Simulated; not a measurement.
# Angle-resolved view of trilayer T-PbI2

How far below the vacuum do the levels of trilayer T-PbI2 lie, and where along the normal do they sit?

Program: an electronic-structure code. Level of theory: DFT, PBEsol, plane-wave PAW, default files, scalar-relativistic, in the first sound run; inputs show where later runs differ. Results are calculated unless marked as measured.

This is a report of a sequence of runs, with most program output left out.

## Step 1: Set-up

Symmetry: P-3m1, No. 164, trigonal system. Conventional cell: a = 4.555 Å, b = 4.555 Å, c = 6.977 Å, α = 90.00°, β = 90.00°, γ = 120.00°. Nearest to Pb lie 6 I at 3.21 Å. I has 3 Pb at 3.21 Å nearest. Farther neighbours and most contacts between anions are not listed.

## Step 2: The crystal that the slab is cut from

The crystal itself, as given and without relaxation, is the reference for what the surface changes.

input.yaml reads:

```yaml
crystal:
  lattice:
    - [4.555, 0.0, 0.0]
    - [-2.2775, 3.9447457142, 0.0]
    - [0.0, 0.0, 6.977]
  atoms:
    - { symbol: Pb, position: [0.0, 0.0, 0.0] }
    - { symbol: I, position: [0.6666666667, 0.3333333333, 0.735] }
    - { symbol: I, position: [0.3333333333, 0.6666666667, 0.265] }
kpoints:
  mp_grid: { grid: [6, 6, 4] }
scf:
  occupations: { method: fermi_dirac, width: 0.02 }
  n_extra_bands: 4
hamiltonian:
  xc: pbesol
  pseudopotentials: { kind: paw }
output:
  forces: true
  stress: true
```

Launch:

```bash
> dft run input.yaml --threads 4 --pin off --max-ram 12288MiB --backend cpu --events-out ev --progress --plain --runs-dir out
```

Wall time 1.3 s (4 threads of Arm Neoverse V1, shared host); peak memory 0.45 GiB.

This step gave:

```
free energy         : -26621.3578 eV
Fermi energy        : 6.090 eV
gap by band count   : 2.117 eV
symmetry operations : 12
pressure            : 0.05539 GPa
```

The run ends at a pressure of 0.06 GPa, with forces up to 0.0094 eV/Å.

## Step 3: Relaxation

System of this step: PbI2. The cell holds 9 atoms: 6 I and 3 Pb. Cell: a = 4.555 Å, b = 4.555 Å, c = 32.652 Å, α = 90.0°, β = 90.0°, γ = 120.0°. It derives from PbI2. How the cell was made: sheets cut from a layered crystal; 3 sheets. Regions: L1, 1 atom (1 I); L2, 1 atom (1 Pb); L3, 1 atom (1 I); mid, 1 atom (1 Pb); rest, 5 atoms (4 I and 1 Pb). Vacuum lies along c.

Levels and vacuum steps follow bond lengths, so the atoms are relaxed first. A dispersion term is on, which sets the spacing of the sheets.

input.yaml reads:

```yaml
crystal:
  lattice:
    - [4.555, 0.0, 0.0]
    - [-2.2775, 3.944745714, 0.0]
    - [0.0, 0.0, 32.65181]
  atoms:
    - { symbol: I, position: [0.333333333, 0.666666667, 0.770303698] }
    - { symbol: Pb, position: [0.0, 0.0, 0.713678813] }
    - { symbol: I, position: [0.666666667, 0.333333333, 0.657053927] }
    - { symbol: I, position: [0.333333333, 0.666666667, 0.556624885] }
    - { symbol: Pb, position: [0.0, 0.0, 0.5] }
    - { symbol: I, position: [0.666666667, 0.333333333, 0.443375115] }
    - { symbol: I, position: [0.333333333, 0.666666667, 0.342946073] }
    - { symbol: Pb, position: [0.0, 0.0, 0.286321187] }
    - { symbol: I, position: [0.666666667, 0.333333333, 0.229696302] }
kpoints:
  mp_grid: { grid: [6, 6, 1] }
scf:
  occupations: { method: fermi_dirac, width: 0.02 }
  n_extra_bands: 9
hamiltonian:
  xc: pbesol
  pseudopotentials: { kind: paw }
  dispersion: d3bj
output:
  forces: true
  write_potential: true
  volumetric_format: []
relax:
  f_tol: 0.03
  max_steps: 45
```

It took 20 s on 4 threads; peak memory 1.4 GiB.

Step by step:

| step | energy less that of the first step (eV) | largest force component (eV/Å) |
| --- | --- | --- |
| 1 | 0.0000 | 0.0489 |
| 2 | -0.0377 | 0.0501 |
| 3 | -0.0555 | 0.0045 |
| 4 | -0.0558 | 0.0051 |

Forces are held to the 12 operations that the run works with; a distortion that breaks them can't arise in this run.

The atoms that moved most (Å):

| atom | dx | dy | dz | length |
| --- | --- | --- | --- | --- |
| I9 | 0.000 | 0.000 | 0.418 | 0.418 |
| I1 | 0.000 | 0.000 | -0.418 | 0.418 |
| Pb8 | 0.000 | 0.000 | 0.405 | 0.405 |
| Pb2 | 0.000 | 0.000 | -0.405 | 0.405 |
| I7 | 0.000 | 0.000 | 0.383 | 0.383 |
| I3 | 0.000 | 0.000 | -0.383 | 0.383 |
| I6 | 0.000 | 0.000 | 0.026 | 0.026 |
| I4 | 0.000 | 0.000 | -0.026 | 0.026 |

Numbers from this step:

```
free energy                                                         : -79866.4705 eV
Fermi energy                                                        : 2.109 eV
gap on the k-mesh                                                   : 2.073 eV
ionisation potential, upper face                                    : 6.091 eV
upper vacuum level less the lowest empty level (Kohn–Sham affinity) : 4.018 eV
ionisation potential, lower face                                    : 6.091 eV
```

The relaxation ends 6.2 meV an atom lower, with a largest force component of 0.0051 eV/Å.

## Step 4: Layer-resolved bands, DOS and potential

This is the main run. States are solved along the surface zone's path and weighed by where they lie along the normal, since photoemission sees the top layers.

input.yaml reads:

```yaml
crystal:
  lattice:
    - [4.5549999999, 0.0, 0.0]
    - [-2.2774999999, 3.9447457141, 0.0]
    - [0.0, 0.0, 32.65181]
  atoms:
    - { symbol: I, position: [0.3333333333, 0.6666666667, 0.7574896754] }
    - { symbol: Pb, position: [0.0, 0.0, 0.7012750448] }
    - { symbol: I, position: [0.6666666667, 0.3333333333, 0.6453205109] }
    - { symbol: I, position: [0.3333333333, 0.6666666667, 0.5558178484] }
    - { symbol: Pb, position: [0.0, 0.0, 0.5] }
    - { symbol: I, position: [0.6666666667, 0.3333333333, 0.4441821516] }
    - { symbol: I, position: [0.3333333333, 0.6666666667, 0.3546794891] }
    - { symbol: Pb, position: [0.0, 0.0, 0.2987249552] }
    - { symbol: I, position: [0.6666666667, 0.3333333333, 0.2425103246] }
kpoints:
  mp_grid: { grid: [6, 6, 1] }
scf:
  occupations: { method: fermi_dirac, width: 0.02 }
  n_extra_bands: 19
hamiltonian:
  xc: pbesol
  pseudopotentials: { kind: paw }
output:
  forces: true
  write_potential: true
  volumetric_format: []
  efg: { contact_densities: true }
  dos:
    projected: true
    de: 0.05
    e_range: [-30, 12]
    method: { smearing: { sigma: 0.12, scheme: gaussian } }
  eigenstates:
    kpoints:
      - [0.33333333, 0.33333333, 0.0]
      - [0.31666667, 0.31666667, 0.0]
      - [0.3, 0.3, 0.0]
      - [0.28333333, 0.28333333, 0.0]
      - [0.26666667, 0.26666667, 0.0]
      - [0.25, 0.25, 0.0]
      # [... 40 more points ...]
      - [0.36666667, 0.26666667, 0.0]
      - [0.35, 0.3, 0.0]
    e_range: [-8.0, 6.0]
    unfold:
      supercell_matrix: [[1, 0, 0], [0, 1, 0], [0, 0, 1]]
      layers:
        axis: 3
        edges: [0.120006, 0.326702, 0.415807, 0.584193, 0.673297, 0.879993]
```

Run time: 50 s. Hardware: 4 threads; peak memory 2.2 GiB; 3.3 min of CPU time.

Numbers from this step:

```
free energy                                    : -79863.9782 eV
zero of energy                                 : valence-band maximum
share of occupied states in no projected shell : 0.0031 of the occupied states in the window
```

A(k,E), total over k along the path and E. Zero: valence-band maximum.

Values in eV⁻¹, 12 rows by 16 columns, each cell a mean:
```
 0.4  0.6  0.9  1.2  0.8  1.4  1.7  1.6  1.1  1.6  2.1  2.5  2.7  2.4  1.6  0.5
 5.6  5.2  4.1  3.0  1.2  0.4  0.3  0.4  0.7  2.4  3.9  4.3  4.3  4.5  4.9  5.6
 2.4  2.9  4.1  5.2  6.5  5.7  5.3  5.3  6.1  5.1  3.9  3.7  3.7  3.5  3.1  2.4
 0.2  0.2  0.2  0.3  0.7  2.4  2.9  2.7  1.6  0.9  0.6  0.4  0.4  0.3  0.2  0.2
 0.2  0.2  0.2  0.2  0.2  0.3  0.3  0.3  0.2  0.2  0.2  0.2  0.2  0.2  0.2  0.2
 1.8  2.0  2.4  2.7  2.8  2.6  2.2  2.4  2.7  2.1  1.7  1.2  1.1  1.4  1.9  1.8
 4.9  4.8  4.7  5.7  6.9  9.5 11.7 10.9  7.8  6.5  6.5  6.5  6.4  6.0  5.0  4.8
 3.5  4.4  5.6  5.7  6.1  4.4  2.6  3.3  5.7  6.4  5.7  5.6  5.8  5.2  4.4  3.6
 6.3  5.3  4.0  2.5  0.9  0.3  0.2  0.2  0.5  1.7  2.8  3.1  3.0  3.6  5.1  6.2
 0.3  0.3  0.2  0.1  0.1  0.1  0.1  0.1  0.1  0.1  0.2  0.4  0.7  0.6  0.4  0.3
 0.1  0.1  0.1  0.1  0.1  0.1  0.1  0.1  0.1  0.1  0.1  0.1  0.1  0.1  0.1  0.1
 0.0  0.0  0.0  0.0  0.1  0.4  0.7  0.5  0.2  0.0  0.0  0.0  0.0  0.0  0.0  0.0
```
Columns: k along the path (Å⁻¹) from 0 to 2.18; rows upwards: E (eV) from -6.66 to 5.75.

A(k,E), top over k along the path and E. Zero: valence-band maximum.

Values in eV⁻¹, 12 rows by 16 columns, each cell a mean:
```
0.08 0.10 0.15 0.20 0.20 0.46 0.59 0.55 0.31 0.32 0.45 0.56 0.59 0.52 0.27 0.09
1.34 1.20 0.94 0.68 0.29 0.10 0.09 0.09 0.16 0.58 0.99 1.07 1.08 1.09 1.15 1.33
0.58 0.73 1.01 1.28 1.61 1.46 1.40 1.40 1.54 1.27 0.90 0.82 0.81 0.80 0.76 0.58
0.04 0.04 0.05 0.07 0.16 0.52 0.63 0.60 0.37 0.19 0.12 0.09 0.09 0.06 0.04 0.04
0.03 0.03 0.04 0.04 0.05 0.06 0.07 0.06 0.05 0.04 0.04 0.03 0.03 0.03 0.03 0.03
0.37 0.39 0.46 0.53 0.55 0.48 0.36 0.41 0.52 0.43 0.30 0.20 0.18 0.23 0.35 0.37
1.00 0.98 0.96 1.21 1.45 2.06 2.56 2.39 1.70 1.34 1.38 1.40 1.38 1.29 1.06 1.00
0.76 0.95 1.18 1.24 1.21 0.72 0.34 0.47 1.03 1.31 1.16 1.14 1.18 1.12 0.98 0.77
1.22 1.02 0.74 0.37 0.11 0.04 0.04 0.04 0.07 0.26 0.52 0.59 0.58 0.67 0.95 1.21
0.05 0.05 0.04 0.03 0.02 0.02 0.02 0.02 0.02 0.02 0.04 0.07 0.10 0.09 0.06 0.05
0.02 0.01 0.01 0.01 0.01 0.02 0.02 0.02 0.01 0.01 0.01 0.01 0.01 0.01 0.02 0.02
0.01 0.01 0.01 0.01 0.02 0.11 0.17 0.14 0.06 0.01 0.01 0.01 0.01 0.01 0.01 0.01
```
Columns: k along the path (Å⁻¹) from 0 to 2.18; rows upwards: E (eV) from -6.66 to 5.75.

A(k,E), middle over k along the path and E. Zero: valence-band maximum.

Ten even steps from '0' (0.01 eV⁻¹) to '9' (3.67 eV⁻¹), each cell a mean:
```
000011210000000011111111111100
000000000000000000012223321100
654433100000000000122222222456
234444454100000134544444444322
222334554677667654332222233322
000000013432223332211111100000
000000000013332000000000000000
000000000000000000000000000000
000000000000000000000000000000
000000000000000000000000000000
222233333433333332222211123222
544443334567776566554444433445
222223556799999754444444444222
223344455443334466554444443222
445554343210000222343444444444
665444310000000001222222224556
111100000000000000001222222111
000000000000000000000000000000
000000000000000000000000000000
000000000000000000000000000000
000000000000000000000000000000
000000000000100000000000000000
```
Columns: k along the path (Å⁻¹) from 0 to 2.18; rows upwards: E (eV) from -6.66 to 5.75.

Peaks of A(k,E) at the labelled points: for each region the eleven nearest the zero at most, each over 6 % of that point's highest, and the highest may be left out; weight and spread sum the levels within three half widths or 0.3 eV, so near peaks share levels. Peaks of the spectral function, the first 40 of 93 rows:

| point | weight on | E (eV) | A (1/eV) | weight near the peak | rms spread of levels (eV) |
| --- | --- | --- | --- | --- | --- |
| K | total | -3.18 | 7.802 | 4 | 0.131 |
| K | total | -2.92 | 10.22 | 7 | 0.212 |
| K | total | -2.64 | 11.4 | 7 | 0.184 |
| K | total | -1.66 | 7.039 | 2 | 0 |
| K | total | -1.18 | 7.359 | 2 | 0 |
| K | total | -0.76 | 10.25 | 3 | 0.006 |
| K | total | -0.38 | 4.268 | 1 | 0 |
| K | total | -0.06 | 3.784 | 1 | 0 |
| K | total | 3.42 | 6.991 | 2 | 0 |
| K | total | 3.82 | 7.528 | 2 | 0 |
| K | total | 4.28 | 9.998 | 5 | 0.141 |
| K | top | -3.18 | 0.969 | 0.74 | 0.114 |
| K | top | -2.92 | 2.274 | 1.341 | 0.192 |
| K | top | -2.64 | 2.763 | 1.6 | 0.181 |
| K | top | -1.66 | 1.489 | 0.42 | 0 |
| K | top | -1.18 | 1.964 | 0.562 | 0 |
| K | top | -0.76 | 1.593 | 0.442 | 0.007 |
| K | top | -0.38 | 1.087 | 0.286 | 0 |
| K | top | -0.06 | 0.584 | 0.14 | 0 |
| K | top | 3.42 | 1.52 | 0.418 | 0 |
| K | top | 3.82 | 2.595 | 0.745 | 0 |
| K | top | 4.28 | 2.093 | 0.983 | 0.127 |
| K | middle | -3.2 | 3.567 | 1.138 | 0.075 |
| K | middle | -2.84 | 2.675 | 1.357 | 0.112 |
| K | middle | -2.64 | 2.961 | 1.751 | 0.175 |
| K | middle | -2.42 | 1.804 | 1.107 | 0.115 |
| K | middle | -1.66 | 2.432 | 0.717 | 0 |
| K | middle | -1.18 | 0.732 | 0.113 | 0 |
| K | middle | -0.76 | 4.162 | 1.284 | 0.006 |
| K | middle | -0.06 | 1.582 | 0.46 | 0 |
| K | middle | 3.42 | 2.631 | 0.794 | 0 |
| K | middle | 4.26 | 3.763 | 1.88 | 0.155 |
| K | middle | 4.54 | 1.923 | 1.415 | 0.138 |
| Γ | total | -1.98 | 4.024 | 1 | 0 |
| Γ | total | -1.68 | 4.867 | 1 | 0 |
| Γ | total | -1.22 | 15.55 | 10 | 0.134 |
| Γ | total | -0.98 | 20.05 | 12 | 0.14 |
| Γ | total | -0.3 | 4.462 | 1 | 0 |
| Γ | total | 0 | 4.027 | 2 | 0.146 |
| Γ | total | 2.2 | 6.099 | 3 | 0.097 |

The DOS has structure finer than the step of the table below, so its rows give means over 1 eV, whole bins alone (the curve runs from -18.0 to 7.01 eV). Peaks (eV: height): total -16.1: 122, -11.5: 23.8, -0.8: 16.5; I 5p -2.3: 10.0, -1.3: 14.3, -0.8: 15.7, -0.3: 11.6; I 5s -11.5: 22.3; Pb 6s -7.5: 10.1, -0.3: 1.79; Pb 6p -11.6: 1.29, -2.2: 2.55, 3.4: 10.1, 3.8: 8.69.

The DOS by E, zero at the valence-band maximum; means over each step; values in states/eV/cell:

| E (eV) | total | I 5p | I 5s | Pb 6s | Pb 6p | Pb 5d |
| --- | --- | --- | --- | --- | --- | --- |
| -17 | 1.3e-4 | 0 | 0 | 0 | 0 | 1.3e-4 |
| -16 | 30.0 | 0.0484 | 0.0662 | 3.3e-4 | 0.00415 | 29.9 |
| -15 | 0 | 0 | 0 | 0 | 0 | 0 |
| -14 | 0 | 0 | 0 | 0 | 0 | 0 |
| -13 | 0.0156 | 1.1e-4 | 0.0132 | 0.00208 | 2.4e-4 | 0 |
| -12 | 8.44 | 0.0561 | 7.51 | 0.314 | 0.525 | 0.0350 |
| -11 | 3.54 | 0.00886 | 3.32 | 0.0246 | 0.147 | 0.0344 |
| -10 | 0 | 0 | 0 | 0 | 0 | 0 |
| -9 | 0 | 0 | 0 | 0 | 0 | 0 |
| -8 | 1.44 | 0.223 | 0.0344 | 1.17 | 1.9e-4 | 3.1e-4 |
| -7 | 4.56 | 0.685 | 0.372 | 3.50 | 0.00175 | 8.4e-4 |
| -6 | 8.0e-4 | 1.0e-4 | 1.5e-4 | 5.5e-4 | 0 | 0 |
| -5 | 0 | 0 | 0 | 0 | 0 | 0 |
| -4 | 0.250 | 0.171 | 0.00223 | 2.7e-4 | 0.0751 | 0 |
| -3 | 7.01 | 5.06 | 0.0731 | 0.0281 | 1.79 | 0.00499 |
| -2 | 10.9 | 8.84 | 0.0916 | 0.0643 | 1.86 | 0.0105 |
| -1 | 13.2 | 12.2 | 0.0444 | 0.280 | 0.487 | 0.0298 |
| 0 | 4.64 | 3.93 | 0.00898 | 0.587 | 0.0678 | 0.00306 |
| 1 | 0 | 0 | 0 | 0 | 0 | 0 |
| 2 | 0.253 | 0.0194 | 0.0210 | 2.7e-4 | 0.202 | 0 |
| 3 | 7.41 | 1.46 | 0.278 | 0.00227 | 5.29 | 3.8e-4 |
| 4 | 9.47 | 2.55 | 0.119 | 0.00169 | 6.07 | 3.1e-4 |
| 5 | 2.29 | 0.318 | 0.00861 | 9.5e-4 | 0.517 | 0 |
| 6 | 5.88 | 0.0329 | 9.7e-4 | 0.00131 | 0.0351 | 0 |

Simulated valence spectra by photon energy, shown to 13 eV, since a deeper line would dwarf them at some energies; the 100 % can be that line's tail at the edge; this run's widths, added to any smearing of the DOS itself: Gaussian 0.35 eV, Lorentzian 0.05 eV plus 0.05 an eV of depth. Table of intensity by binding energy, zero at the valence-band maximum; values in % of the maximum within 13 eV:

| binding energy (eV) | 21.2 eV | 40.8 eV | 1486.7 eV | 5414.7 eV | 5950 eV |
| --- | --- | --- | --- | --- | --- |
| -1.0 | 0.904 | 2.83 | 1.52 | 1.34 | 1.29 |
| -0.5 | 1.83 | 3.77 | 2.53 | 2.27 | 2.19 |
| 0.0 | 23.1 | 21.6 | 25.6 | 23.8 | 23.1 |
| 0.5 | 74.0 | 67.3 | 78.5 | 71.7 | 69.5 |
| 1.0 | 98.2 | 96.7 | 99.0 | 87.4 | 84.3 |
| 1.5 | 90.0 | 89.5 | 89.9 | 80.4 | 77.7 |
| 2.0 | 70.0 | 67.8 | 69.8 | 64.3 | 62.2 |
| 2.5 | 63.1 | 60.8 | 63.3 | 59.0 | 57.2 |
| 3.0 | 43.0 | 42.4 | 43.4 | 41.1 | 39.9 |
| 3.5 | 16.7 | 18.1 | 17.8 | 16.9 | 16.4 |
| 4.0 | 2.97 | 6.63 | 4.30 | 4.00 | 3.88 |
| 4.5 | 1.28 | 5.53 | 2.78 | 2.59 | 2.51 |
| 5.0 | 0.862 | 5.57 | 2.60 | 2.47 | 2.40 |
| 5.5 | 0.747 | 5.94 | 2.83 | 2.80 | 2.74 |
| 6.0 | 0.899 | 6.61 | 3.67 | 3.90 | 3.84 |
| 6.5 | 2.10 | 8.35 | 7.46 | 8.96 | 8.96 |
| 7.0 | 7.59 | 14.0 | 22.8 | 29.8 | 30.0 |
| 7.5 | 10.3 | 16.9 | 29.0 | 38.5 | 38.8 |
| 8.0 | 2.69 | 11.4 | 9.78 | 11.8 | 11.8 |
| 8.5 | 0.809 | 11.1 | 5.64 | 5.90 | 5.81 |
| 9.0 | 0.423 | 12.4 | 5.54 | 5.44 | 5.32 |
| 9.5 | 0.275 | 14.4 | 6.51 | 6.35 | 6.20 |
| 10.0 | 0.200 | 17.2 | 8.71 | 8.72 | 8.55 |
| 10.5 | - | 21.6 | 14.2 | 15.0 | 14.8 |
| 11.0 | - | 31.9 | 34.9 | 39.6 | 39.4 |
| 11.5 | - | 50.9 | 82.6 | 96.8 | 96.8 |
| 12.0 | - | 49.1 | 61.8 | 71.2 | 71.1 |
| 12.5 | - | 50.3 | 31.3 | 32.8 | 32.3 |

Maxima picked by a test of local sharpness, so broad peaks and shoulders can be missing; peaks within 0.45 eV of a curve's cut are left out. Valence peaks, by row:

| photon energy (eV) | binding energy (eV) | height (% of the maximum within 13 eV) | main shell | its share (%) |
| --- | --- | --- | --- | --- |
| 21.2 | 7.362 | 11.14 | I 5p | 54.98 |
| 21.2 | 2.212 | 70.07 | I 5p | 88.24 |
| 21.2 | 1.262 | 100 | I 5p | 96.65 |
| 40.8 | 16.06 | 2801 | Pb 5d | 99.98 |
| 40.8 | 11.66 | 52.41 | Pb 5d | 69.97 |
| 40.8 | 7.362 | 17.45 | Pb 5d | 44.86 |
| 40.8 | 1.262 | 100 | I 5p | 88.78 |
| 1487 | 16.06 | 724.7 | Pb 5d | 99.82 |
| 1487 | 11.61 | 85.28 | I 5s | 85.87 |
| 1487 | 7.362 | 31.43 | Pb 6s | 62.9 |
| 1487 | 2.212 | 69.93 | I 5p | 88.18 |
| 1487 | 1.212 | 100 | I 5p | 94.7 |
| 5415 | 16.06 | 546.3 | Pb 5d | 99.73 |
| 5415 | 11.61 | 100 | I 5s | 89.21 |
| 5415 | 7.362 | 41.71 | Pb 6s | 73.26 |
| 5415 | 2.212 | 64.82 | I 5p | 82.91 |
| 5415 | 1.262 | 88.67 | I 5p | 92.35 |
| 5950 | 16.06 | 511.6 | Pb 5d | 99.71 |
| 5950 | 11.61 | 100 | I 5s | 89.63 |
| 5950 | 7.362 | 42.12 | Pb 6s | 74.17 |
| 5950 | 2.212 | 62.82 | I 5p | 82.37 |
| 5950 | 1.262 | 85.57 | I 5p | 92.12 |

From the valence-band maximum. Planar mean, electrostatic potential against z:

| z (Å) | planar mean, electrostatic potential (eV) |
| --- | --- |
| 0 | 6.09 |
| 1 | 6.09 |
| 2 | 6.09 |
| 3 | 6.09 |
| 4 | 6.09 |
| 5 | 6.08 |
| 6 | 5.94 |
| 7 | 3.11 |
| 8 | 0.503 |
| 9 | -1.71 |
| 10 | -4.43 |
| 11 | -0.811 |
| 12 | 0.533 |
| 13 | 4.88 |
| 14 | 0.663 |
| 15 | -0.720 |
| 16 | -4.22 |
| 17 | -2.37 |
| 18 | 0.260 |
| 19 | 2.46 |
| 20 | 3.96 |
| 21 | 0.595 |
| 22 | -1.09 |
| 23 | -4.59 |
| 24 | -0.699 |
| 25 | 0.614 |
| 26 | 5.04 |
| 27 | 6.04 |
| 28 | 6.09 |
| 29 | 6.09 |
| 30 | 6.09 |
| 31 | 6.09 |
| 32 | 6.09 |

Sums over each group's atoms; left-over states aren't shared out by site. Site centres, by row:

| group | element | shell | occupied states | centre of occupied part (eV) | centre up to the window's top (eV) |
| --- | --- | --- | --- | --- | --- |
| layer 1 | I | 5s | 1.922 | -11.31 | -10.78 |
| layer 1 | I | 5p | 5.22 | -1.67 | -1.011 |
| layer 2 | Pb | 6s | 1.991 | -6.51 | -6.496 |
| layer 2 | Pb | 6p | 1.65 | -3.61 | 1.509 |
| layer 2 | Pb | 5d | 9.999 | -16.02 | -16.02 |
| layer 3 | I | 5s | 1.923 | -11.36 | -10.84 |
| layer 3 | I | 5p | 5.207 | -1.792 | -1.103 |
| middle | Pb | 6s | 1.99 | -6.515 | -6.496 |
| middle | Pb | 6p | 1.664 | -3.613 | 1.502 |
| middle | Pb | 5d | 9.999 | -16.02 | -16.02 |
| other layers | I | 5s | 7.691 | -11.35 | -10.82 |
| other layers | I | 5p | 20.84 | -1.763 | -1.08 |
| other layers | Pb | 6s | 1.991 | -6.51 | -6.496 |
| other layers | Pb | 6p | 1.65 | -3.61 | 1.509 |
| other layers | Pb | 5d | 9.999 | -16.02 | -16.02 |

Recipe: projected DOS times atomic cross section and asymmetry factor (unpolarised light, 54.7° from the beam), occupied states only, Fermi edge at 300 K, a Lorentzian width of 0.05 eV growing by 0.05 eV per eV of binding energy, and a resolution of 0.35 eV. Each atom is damped by exp[−depth/(λ cos θ)], θ = 0° from the normal, λ from the universal curve. Curves are cut 10 eV under the photon energy, above any shell that the free atom's threshold puts out of reach, or at the lower edge of the window: 10.5 eV at 21.2 eV, 18 eV at 40.8 eV, 18 eV at 1486.7 eV, 18 eV at 5414.7 eV and 18 eV at 5950 eV. Matrix elements of the solid and inelastic losses aren't modelled, nor non-dipole terms, which matter above 3 keV.

(Part 1 of 2 ends here.)

[Logs are printed without paths, hosts, clocks, repeated set-up lines and the standing remarks that a program may print on its own settings, such as how far it seeks lower states.]

[Hosts, paths, dates, database ids (printed as entryN), source tags and the programs' standing remarks are cut or masked in the printed files.]

[Maps of the electrostatic potential energy from the program leave out the sawtooth potential of an applied field or a dipole correction, so their vacuum need not be flat; work functions include it.]
